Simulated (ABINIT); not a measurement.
# AlAs (F-43m): G0W0 with ABINIT, start to end, part 2 of 3

Wanted: ground state, empty states, screening and self-energy for AlAs (F-43m).

ABINIT 10.8.3; LDA and many-body steps on it, plane waves. Known limits of the many-body steps: not at the basis limit; no spin-orbit coupling; coarse k mesh.

So far. Step 2 (Ground state): The gap is indirect, with the least direct gap 0.49 eV higher.

### 3. Bands along the symmetry lines

Level of this step: DFT, LDA, plane waves, norm-conserving pseudopotentials (ABINIT).

Levels along a band path, at the cheap level, show where the edges lie and whether the meshes to come will hold them.

run.abi

```
acell 3*1.0 Angstrom
rprim 
  0.000000000000 2.830400000000 2.830400000000
  2.830400000000 0.000000000000 2.830400000000
  2.830400000000 2.830400000000 -0.000000000000
ntypat 2
znucl 13 33
natom 2
typat 1 2
xred 
  0.000000000000 0.000000000000 0.000000000000
  0.250000000000 0.250000000000 0.250000000000
pp_dirpath "pseudos"
pseudos "Al.upf, As.upf"
ecut 44
iscf -2
irdden 1
kptopt 0
nkpt 50
kpt 
  0.00000000 0.00000000 0.00000000
  -0.06250000 -0.06250000 0.00000000
  -0.12500000 -0.12500000 0.00000000
  -0.18750000 -0.18750000 0.00000000
  -0.25000000 -0.25000000 0.00000000
  -0.31250000 -0.31250000 0.00000000
  -0.37500000 -0.37500000 0.00000000
  -0.43750000 -0.43750000 0.00000000
  -0.50000000 -0.50000000 0.00000000
  -0.48437500 -0.48437500 0.03125000
  -0.46875000 -0.46875000 0.06250000
  -0.45312500 -0.45312500 0.09375000
  -0.43750000 -0.43750000 0.12500000
  -0.42187500 -0.42187500 0.15625000
  -0.40625000 -0.40625000 0.18750000
  -0.39062500 -0.39062500 0.21875000
  -0.37500000 -0.37500000 0.25000000
  -0.37500000 0.00000000 0.37500000
  -0.32812500 0.00000000 0.32812500
  -0.28125000 0.00000000 0.28125000
  -0.23437500 0.00000000 0.23437500
  -0.18750000 0.00000000 0.18750000
  -0.14062500 0.00000000 0.14062500
  -0.09375000 0.00000000 0.09375000
  -0.04687500 0.00000000 0.04687500
  0.00000000 0.00000000 0.00000000
  0.00000000 0.00000000 0.06250000
  0.00000000 0.00000000 0.12500000
  0.00000000 0.00000000 0.18750000
  0.00000000 0.00000000 0.25000000
  0.00000000 0.00000000 0.31250000
  0.00000000 0.00000000 0.37500000
  0.00000000 0.00000000 0.43750000
  -0.00000000 -0.00000000 0.50000000
  -0.06250000 -0.03125000 0.46875000
  -0.12500000 -0.06250000 0.43750000
  -0.18750000 -0.09375000 0.40625000
  -0.25000000 -0.12500000 0.37500000
  -0.31250000 -0.15625000 0.34375000
  -0.37500000 -0.18750000 0.31250000
  -0.43750000 -0.21875000 0.28125000
  -0.50000000 -0.25000000 0.25000000
  -0.50000000 -0.28125000 0.21875000
  -0.50000000 -0.31250000 0.18750000
  -0.50000000 -0.34375000 0.15625000
  -0.50000000 -0.37500000 0.12500000
  -0.50000000 -0.40625000 0.09375000
  -0.50000000 -0.43750000 0.06250000
  -0.50000000 -0.46875000 0.03125000
  -0.50000000 -0.50000000 0.00000000
istwfk *1
nband 23
nbdbuf 5
tolwfr 1e-07
nstep 50
prtwf 0
prtvol 0
indata_prefix "in"
outdata_prefix "out"
tmpdata_prefix "tmp"
```

Run with:

```bash
OMP_NUM_THREADS=1 mpirun -n 4 abinit run.abi > log
```

Numbers of over 12 decimals in the logs are rounded to 6 here.

The log of the run:

```text
.Version 10.8.3 of ABINIT. v10.8.2 released Aug 2026.

 Symmetries : space group F-4 3 m (#216); Bravais cF (face-center cubic)
[... echo of the input left out ...]
== DATASET  1 ==================================================================
-   mpi_nproc: 4, omp_nthreads: 1 (-1 if OMP is not activated)

--- !DatasetInfo
iteration_state: {dtset: 1, }
dimensions: {natom: 2, nkpt: 50, mband: 23, nsppol: 1, nspinor: 1, nspden: 1, mpw: 4314, }
cutoff_energies: {ecut:  44.0, pawecutdg:  -1.0, }
electrons: {nelect:   2.60000000E+01, charge:   0.00000000E+00, occopt:   1.00000000E+00, tsmear:   1.00000000E-02, }

 Real(R)+Recip(G) space primitive vectors, cartesian coordinates (Bohr,Bohr^-1):
 R(1)=  0.0000000  5.3486808  5.3486808  G(1)= -0.0934810  0.0934810  0.0934810
 R(2)=  5.3486808  0.0000000  5.3486808  G(2)=  0.0934810 -0.0934810  0.0934810
 R(3)=  5.3486808  5.3486808  0.0000000  G(3)=  0.0934810  0.0934810 -0.0934810
 Unit cell volume ucvol=  3.0603426E+02 bohr^3
 Angles (23,13,12)=  6.00000000E+01  6.00000000E+01  6.00000000E+01 degrees

 getcut: wavevector=  0.0000  0.0000  0.0000  ngfft=  48  48  48
         ecut(hartree)=     44.000   => boxcut(ratio)=   2.12514

--- Pseudopotential description ------------------------------------------------
- Al Generated using ONCVPSP code by D. R. Hamann
- 13.00000   3.00000  180309                  znucl, zion, pspdat
12 -1012 2 -1 1854                            pspcod,pspxc,lmax,lloc,mmax
     nproj     2     2     2
  pspatm : epsatm=    0.57439143
         --- l  ekb(1:nproj) -->
             0    5.725870    0.726131
             1    6.190420    0.914022
             2   -4.229503   -0.925599
 pspatm: atomic psp has been read  and splines computed

- As Generated using ONCVPSP code by D. R. Hamann
- 33.00000  23.00000  180309                  znucl, zion, pspdat
12 -1012 2 -1 1326                            pspcod,pspxc,lmax,lloc,mmax
     nproj     2     2     2
  pspatm : epsatm=   24.70505022
         --- l  ekb(1:nproj) -->
[...]
pspatm: atomic psp has been read  and splines computed

--------------------------------------------------------------------------------

================================================================================
 prteigrs : about to open file out_EIG
 Non-SCF case, kpt    1 (  0.00000  0.00000  0.00000), residuals and eigenvalues=
  3.23E-08  8.71E-09  2.23E-08  5.51E-08  4.86E-08  6.10E-08  9.01E-08  2.46E-08
  2.36E-08  3.48E-08  2.34E-08  3.45E-08  4.11E-08  4.85E-08  2.04E-08  3.31E-08
  1.00E-07  7.51E-08  4.19E-08  8.33E-08  2.01E-08  3.13E-08  8.91E-08
 -6.5650E+00 -4.5028E+00 -4.5028E+00 -4.5028E+00 -1.1032E+00 -1.1032E+00
 -1.1032E+00 -1.1028E+00 -1.1028E+00 -2.7255E-01  1.6556E-01  1.6556E-01
  1.6556E-01  2.3293E-01  3.2201E-01  3.2201E-01  3.2201E-01  4.8256E-01
  4.9944E-01  4.9944E-01  5.8253E-01  5.8253E-01  5.8253E-01
[...]
5.0956E-01  5.2381E-01  6.0037E-01  6.0037E-01  6.2167E-01
[...]
Non-SCF case, kpt   49 ( -0.50000 -0.46875  0.03125), residuals and eigenvalues=
[...]
6.2508E-01  6.2601E-01  6.5866E-01  6.6210E-01  6.8663E-01
 Non-SCF case, kpt   50 ( -0.50000 -0.50000  0.00000), residuals and eigenvalues=
[...]
-1.1032E+00 -1.1028E+00 -1.1027E+00 -2.0114E-01 -3.4538E-02  8.5664E-02
  8.5664E-02  2.1503E-01  2.4667E-01  5.4025E-01  5.4025E-01  5.9008E-01
  6.3029E-01  6.3029E-01  6.4491E-01  6.5180E-01  6.8061E-01

--- !ResultsGS
iteration_state: {dtset: 1, }
comment   : Summary of ground state results
lattice_vectors:
- [  0.0000000,   5.3486808,   5.3486808, ]
- [  5.3486808,   0.0000000,   5.3486808, ]
- [  5.3486808,   5.3486808,  -0.0000000, ]
lattice_lengths: [   7.56418,    7.56418,    7.56418, ]
lattice_angles: [ 60.000,  60.000,  60.000, ] # degrees, (23, 13, 12)
lattice_volume:   3.0603426E+02
convergence: {deltae:  0.000E+00, res2:  0.000E+00, residm:  9.996E-08, diffor:  0.000E+00, }
etotal    :  -3.10714259E+02
entropy   :   0.00000000E+00
fermie    :   1.65555703E-01
cartesian_stress_tensor: null
pressure_GPa: null
xred      :
- [  0.0000E+00,   0.0000E+00,   0.0000E+00, Al]
- [  2.5000E-01,   2.5000E-01,   2.5000E-01, As]
cartesian_forces: null
force_length_stats: {min: null, max: null, mean: null, }

 Integrated electronic density in atomic spheres:
 ------------------------------------------------
 Atom  Sphere_radius  Integrated_density
[...]
================================================================================

 ----iterations are completed or convergence reached----

 Mean square residual over all n,k,spin=   49.509E-09; max=  99.961E-09
 reduced coordinates (array xred) for    2 atoms
       0.000000000000      0.000000000000      0.000000000000
       0.250000000000      0.250000000000      0.250000000000

 cartesian coordinates (angstrom) at end:
    1      0.000000     0.000000     0.000000
    2      1.415200     1.415200     1.415200
 length scales=  1.889726125908  1.889726125908  1.889726125908 bohr
              =  1.000000000000  1.000000000000  1.000000000000 angstroms
 prteigrs : about to open file out_EIG
 Eigenvalues (hartree) for nkpt=  50  k points:
 kpt#   1, nband= 23, wtk=  1.00000, kpt=  0.0000  0.0000  0.0000 (reduced coord)
[...]
kpt#   2, nband= 23, wtk=  1.00000, kpt= -0.0625 -0.0625  0.0000 (reduced coord)
[...]
kpt#   3, nband= 23, wtk=  1.00000, kpt= -0.1250 -0.1250  0.0000 (reduced coord)
[...]
kpt#  49, nband= 23, wtk=  1.00000, kpt= -0.5000 -0.4687  0.0313 (reduced coord)
[...]
0.53923    0.57942    0.62508    0.62601    0.65866    0.66210    0.68663
 kpt#  50, nband= 23, wtk=  1.00000, kpt= -0.5000 -0.5000  0.0000 (reduced coord)
  -6.56497   -4.50276   -4.50276   -4.50276   -1.10326   -1.10316   -1.10316   -1.10282
  -1.10275   -0.20114   -0.03454    0.08566    0.08566    0.21503    0.24667    0.54025
   0.54025    0.59008    0.63029    0.63029    0.64491    0.65180    0.68061

== END DATASET(S) ==============================================================
================================================================================

 -outvars: echo values of variables after computation  --------
            nband          23
             nkpt          50
          spgroup         216
 [... the other variables as echoed above ...]

 Calculation completed.
```

The job ended after 20 s (4 MPI ranks of Arm Neoverse V1, shared host; peak memory 0.34 GiB).

This step gave:

* gap: 1.346 eV
* k of the valence top: 0, 0, 0
* k of the conduction bottom: -0.5, -0.5, 0
* least direct gap: 1.833 eV

The gap is 1.346 eV, as in the run before at this level.

Electronic bands along the path, in eV, zero at the top of the highest filled band:

| point | band 10 | band 11 | band 12 | band 13 | band 14 | band 15 | band 16 | band 17 |
| --- | --- | --- | --- | --- | --- | --- | --- | --- |
| Γ | -11.92 | 0.00 | 0.00 | 0.00 | 1.83 | 4.26 | 4.26 | 4.26 |
| halfway | -11.15 | -3.26 | -1.34 | -1.34 | 2.51 | 3.68 | 6.79 | 6.79 |
| X | -9.98 | -5.45 | -2.17 | -2.17 | 1.35 | 2.21 | 10.20 | 10.20 |
| halfway | -9.97 | -5.37 | -2.73 | -2.08 | 1.71 | 2.95 | 9.44 | 9.45 |
| U | -10.01 | -5.19 | -3.43 | -1.80 | 2.15 | 4.90 | 8.11 | 8.20 |
| jump to K | -10.01 | -5.19 | -3.43 | -1.80 | 2.15 | 4.90 | 8.11 | 8.20 |
| halfway | -11.09 | -3.72 | -2.01 | -0.46 | 3.60 | 4.87 | 5.14 | 5.83 |
| Γ | -11.92 | 0.00 | 0.00 | 0.00 | 1.83 | 4.26 | 4.26 | 4.26 |
| halfway | -11.35 | -3.42 | -0.48 | -0.48 | 2.48 | 4.88 | 4.88 | 6.32 |
| L | -10.52 | -5.59 | -0.82 | -0.82 | 2.01 | 4.65 | 4.65 | 7.59 |
| halfway | -10.26 | -5.28 | -2.71 | -1.55 | 3.59 | 4.17 | 6.62 | 7.57 |
| W | -9.95 | -5.10 | -3.20 | -2.84 | 4.26 | 5.57 | 5.62 | 5.99 |
| halfway | -9.96 | -5.30 | -2.70 | -2.55 | 2.42 | 3.32 | 8.03 | 8.77 |
| X | -9.98 | -5.45 | -2.17 | -2.17 | 1.35 | 2.21 | 10.20 | 10.20 |

The electronic bands as a text plot (rows in eV, shown from -8.0 to 6.8 only):

```
    6.5 |    +++           +++              +         ++++ ++
    5.9 |    +              +++++++                  +   +++
    5.3 |  ++                 +++  ++      +        +    +++
    4.6 | +              ++     ++++++   +++++++++++   ++   +
    4.0 |++  +                     ++++++           ++++++++
    3.4 |  ++ ++        +     +++++                  ++     ++
    2.8 |    ++++++    +   +++     ++    +++        +         ++
    2.2 | +     ++ ++++  ++          +  +   ++++++++         ++ +
    1.6 |+        +++++++             ++                       ++
    0.9 |
    0.3 |
   -0.3 |****                   *************
   -0.9 |    *              ****   ***       ********
   -1.5 |  ** ****        **     ****    **         ***
   -2.1 |    *    ********      *                    * **     ***
   -2.8 |              **     ** **        *          *  ******
   -3.4 |     **         *****              *          *****
   -4.0 |       **              *            **
   -4.6 |         *         ****
   -5.2 |          *********                   **   *************
   -5.8 |                                        ***
   -6.5 |
   -7.1 |
   -7.7 |
         Γ           X  U|K            Γ         L        W     X
```

### 4. Empty states on the mesh, 4×4×4 mesh, 239 bands

The sums over transitions need many empty states on a uniform mesh; this step solves for them.

run.abi

```
acell 3*1.0 Angstrom
rprim 
  0.000000000000 2.830400000000 2.830400000000
  2.830400000000 0.000000000000 2.830400000000
  2.830400000000 2.830400000000 -0.000000000000
ntypat 2
znucl 13 33
natom 2
typat 1 2
xred 
  0.000000000000 0.000000000000 0.000000000000
  0.250000000000 0.250000000000 0.250000000000
pp_dirpath "pseudos"
pseudos "Al.upf, As.upf"
ecut 44
ngkpt 4 4 4
nshiftk 1
shiftk 0 0 0
kptopt 1
chksymbreak 0
irdden 1
istwfk *1
nband 239
prtvol 0
optdriver 6
gwr_task "HDIAGO"
paral_kgb 0
occopt 1
indata_prefix "in"
outdata_prefix "out"
tmpdata_prefix "tmp"
```

The log of the run:

```text
[banner, memory and clock lines left out]
.Version 10.8.3 of ABINIT. v10.8.2 released Aug 2026.

 Symmetries : space group F-4 3 m (#216); Bravais cF (face-center cubic)
[... echo of the input left out ...]
== DATASET  1 ==================================================================
-   mpi_nproc: 4, omp_nthreads: 1 (-1 if OMP is not activated)

--- !DatasetInfo
iteration_state: {dtset: 1, }
dimensions: {natom: 2, nkpt: 8, mband: 239, nsppol: 1, nspinor: 1, nspden: 1, mpw: 4314, }
cutoff_energies: {ecut:  44.0, pawecutdg:  -1.0, }
electrons: {nelect:   2.60000000E+01, charge:   0.00000000E+00, occopt:   1.00000000E+00, tsmear:   1.00000000E-02, }

.Using double precision arithmetic; gwpc =  8

- Reading GS density from: in_DEN

--- Pseudopotential description ------------------------------------------------
- Al Generated using ONCVPSP code by D. R. Hamann
- 13.00000   3.00000  180309                  znucl, zion, pspdat
12 -1012 2 -1 1854                            pspcod,pspxc,lmax,lloc,mmax
     nproj     2     2     2
  pspatm : epsatm=    0.57439143
         --- l  ekb(1:nproj) -->
             0    5.725870    0.726131
             1    6.190420    0.914022
             2   -4.229503   -0.925599
 pspatm: atomic psp has been read  and splines computed

- As Generated using ONCVPSP code by D. R. Hamann
- 33.00000  23.00000  180309                  znucl, zion, pspdat
12 -1012 2 -1 1326                            pspcod,pspxc,lmax,lloc,mmax
     nproj     2     2     2
  pspatm : epsatm=   24.70505022
         --- l  ekb(1:nproj) -->
             0    4.065557   -2.237212
             1   -6.627970   -2.087645
             2  -10.058836   -4.332574
 pspatm: atomic psp has been read  and splines computed

   6.57265483E+02                                ecore*ucvol(ha*bohr**3)

 Total charge density [el/Bohr^3]
)     Maximum=    7.0823E+00  at reduced coord.    0.2083    0.2708    0.3125
)     Minimum=    1.3975E-03  at reduced coord.    0.0000    0.0000    0.0000
   Integrated=    2.6000E+01

 === KS gaps after direct diagonalization ===
 Indirect band gap semiconductor
 Fundamental gap:     1.346 (eV)
   VBM:     4.505 (eV) at k: [ 0.0000E+00,  0.0000E+00,  0.0000E+00]
   CBM:     5.851 (eV) at k: [ 5.0000E-01,  5.0000E-01,  0.0000E+00]
 Direct gap:         1.833 (eV) at k: [ 0.0000E+00,  0.0000E+00,  0.0000E+00]

== END DATASET(S) ==============================================================

 -outvars: echo values of variables after computation  --------
           etotal      0.0000000000E+00
            nband         239
             nkpt           8
          spgroup         216
 [... the other variables as echoed above ...]

 Calculation completed.
```

The job ended after 1.9 min (4 MPI ranks; peak memory 4.2 GiB).

Numbers from this step:

```yaml
gap: 1.346 eV
k_of_the_valence_top: 0, 0, 0
k_of_the_conduction_bottom: 0.5, 0.5, 0
least_direct_gap: 1.833 eV
k_points_computed: 8
lowest_point_of_the_top_converged_band_above_the_valence_top: 153.2469 eV
```

On this mesh the gap is 1.346 eV.

### 5. Screening, 4×4×4 mesh, 231 bands, screening to 244.9 eV

The RPA dielectric matrix is built and inverted for each q.

This step: RPA screening on LDA, plane waves, norm-conserving pseudopotentials.

run.abi, as its differences from that of step 4:

```diff
@@ -20,10 +20,11 @@
 chksymbreak 0
-irdden 1
 istwfk *1
-nband 239
-prtvol 0
-optdriver 6
-gwr_task "HDIAGO"
-paral_kgb 0
 occopt 1
+irdwfk 1
+optdriver 3
+nband 231
+ecuteps 9
+inclvkb 2
+awtr 1
+symchi 1
 indata_prefix "in"
```

The log of the run:

```text
.Version 10.8.3 of ABINIT. v10.8.2 released Aug 2026.

 Symmetries : space group F-4 3 m (#216); Bravais cF (face-center cubic)
[... echo of the input left out ...]
== DATASET  1 ==================================================================
-   mpi_nproc: 4, omp_nthreads: 1 (-1 if OMP is not activated)

--- !DatasetInfo
iteration_state: {dtset: 1, }
dimensions: {natom: 2, nkpt: 8, mband: 231, nsppol: 1, nspinor: 1, nspden: 1, mpw: 4314, }
cutoff_energies: {ecut:  44.0, pawecutdg:  -1.0, }
electrons: {nelect:   2.60000000E+01, charge:   0.00000000E+00, occopt:   1.00000000E+00, tsmear:   1.00000000E-02, }

 SCREENING: Calculation of the susceptibility and dielectric matrices

 Based on a program developped by R.W. Godby, V. Olevano, G. Onida, and L. Reining.
 Incorporated in ABINIT by V. Olevano, G.-M. Rignanese, and M. Torrent.
.Using double precision arithmetic ; gwpc =  8

[... cell and pseudopotentials left out ...]
--------------------------------------------------------------------------------

 ==== K-mesh for the wavefunctions ====
 Number of points in the irreducible wedge :     8
[... list of points left out ...]
 Together with 24 symmetry operations and time-reversal symmetry
 yields    64 points in the full Brillouin Zone.

 ==== Q-mesh for the screening function ====
 Number of points in the irreducible wedge :     8
[... list of points left out ...]
 Together with 24 symmetry operations and time-reversal symmetry
 yields    64 points in the full Brillouin Zone.

 setmesh: FFT mesh size selected  =    36x   36x   36
          total number of points  =        46656

 vcoul_init : cutoff-mode = AUXILIARY_FUNCTION
 q-points for optical limit:   1
     1)      0.000010    0.000020    0.000030

- screening: taking advantage of time-reversal symmetry
- Maximum band index for partially occupied states nbvw = 13
- Remaining bands to be divided among processors   nbcw = 218
- Number of bands treated by each node ~54

 Number of electrons calculated from density =   26.0000; Expected =   26.0000
 average of density, n =  0.084958
 r_s =    1.4111
 omega_plasma =   28.1162 [eV]

 calculating chi0 at frequencies [eV] :
  1    0.000000E+00    0.000000E+00
  2    0.000000E+00    2.811624E+01

--------------------------------------------------------------------------------
  q-point number  1        q = ( 0.000000, 0.000000, 0.000000) [r.l.u.]
--------------------------------------------------------------------------------
[... chi0 elements left out ...]
 For q-point:  0.000010 0.000020 0.000030
  dielectric constant =  15.7764
  dielectric constant without local fields =  17.6362

  Average fulfillment of the sum rule on Im[epsilon] for q-point    1 :     60.55  [%]
[... wings left out ...]
  q-point number  2        q = ( 0.250000, 0.000000, 0.000000) [r.l.u.]
--------------------------------------------------------------------------------
[... chi0 elements left out ...]
  Average fulfillment of the sum rule on Im[epsilon] for q-point    2 :     66.67  [%]

 [... 6 further q-points ...]
```

Run time: 2.6 min. Hardware: 4 MPI ranks; peak memory 2.1 GiB.

This step gave:

| Property | Result |
| --- | --- |
| ε∞ with local fields, on this mesh, along the program's q direction | 15.78 |
| the same without local fields | 17.64 |
| plasma frequency | 28.12 eV |
| plane waves in the screening matrix | 411 |

Local fields lower ε∞ by 11 %. On a Γ-centred mesh this coarse the value itself is usually too large, while a short band sum pulls it down.

(Part 2 of 3 ends here.)

[Paths, hosts, dates, memory and timing lines, banners, echoed tables and standing remarks are left out of the program output.]

[Logs are printed without paths, hosts, clocks, repeated set-up lines and the standing remarks that a program may print on its own settings, such as how far it seeks lower states.]

[Runs of the session that timed out or met a known fault of the program may be left out.]

[Hosts, paths, dates, database ids (printed as entryN), source tags and the programs' standing remarks are cut or masked in the printed files.]

[G0W0 gaps are taken among the corrected bands and points alone; a level outside them can change the order at an edge.]

[Where the unnamed code stands beside ABINIT at settings called matched, ABINIT's density can come from a denser mesh and the files from another edition; pairs whose starting gaps differed by over 0.03 eV were left out, so agreement reads better than it is.]
